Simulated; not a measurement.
Consider MnSe, space group Fm-3m.

Symmetry: Fm-3m, No. 225, cubic system. Conventional cell: a = 5.469 Å, b = 5.469 Å, c = 5.469 Å, α = 90.00°, β = 90.00°, γ = 90.00°. Mn has 6 Se at 2.73 Å nearest. Nearest to Se lie 6 Mn at 2.73 Å. Farther neighbours and most contacts between anions are not listed.

```yaml
crystal:
  lattice:
    - [0.00000, 2.73429, 2.73429]
    - [2.73429, 0.00000, 2.73429]
    - [5.46858, 5.46858, 0.00000]
  atoms:
    - { symbol: Mn, position: [0.00000, 0.00000, 0.00000] }
    - { symbol: Mn, position: [0.00000, 0.00000, 0.50000] }
    - { symbol: Se, position: [0.50000, 0.50000, 0.25000] }
    - { symbol: Se, position: [0.50000, 0.50000, 0.75000] }
```

Computed with an electronic-structure code: PBEsol with U = 4 eV on Mn d; plane-wave spin-polarised DFT, collinear, default PAW files, self-consistent single point. Run with cutoff 420 eV, 8×8×4 k-mesh, Fermi-Dirac occupations, smearing width 0.1 eV, search for lower states off, initial order antiferro q=(0,0,1/2) +-, supercell matrix ([1, 0, 0], [0, 1, 0], [0, 0, 2]), start orbitals matrices of the lowest run so far, PAW set soft 2, starting moments 4.5 -4.5 0 0 μB. Functional: PBEsol with U = 4 eV on Mn d. The cell is a computed entry of a database, at its computed volume; whether it is the phase that this substance takes at low temperature was not checked, so the results belong to this structure alone. The program's own search for lower states was off in the run that this rests on.

Q: What does the calculation give for the site moment?

Opposed moments of equal size cancel, so the cell has no net moment. Symmetry leaves 2 kinds of site among the 4 atoms, and equivalent atoms carry values of equal size. Of the site moment by atom, the largest in size is 4.48 μB, on Mn1.

Site moment by atom:

| atom | site moment (μB) |
| --- | --- |
| Mn1 | 4.48 |
| Mn2 | -4.48 |
| Se3 | 0.00 |
| Se4 | 0.00 |

Run time: 10 s on 4 threads of Arm Neoverse V1, shared host (SCF, PBEsol+U, spin-polarised, MnSe, 4 atoms, k-mesh 8×8×4, cutoff 420 eV).

[Logs and program files are shortened in this print: banners, set-up blocks, solver, clock and traceback lines can be left out without a mark of their own.]

[Logs are printed without paths, hosts, clocks, repeated set-up lines and the standing remarks that a program may print on its own settings, such as how far it seeks lower states.]

[Hosts, paths, dates, database ids (printed as entryN), source tags and the programs' standing remarks are cut or masked in the printed files.]

[Where a cell is said to come from a database of computed structures, the database is the Materials Project.]
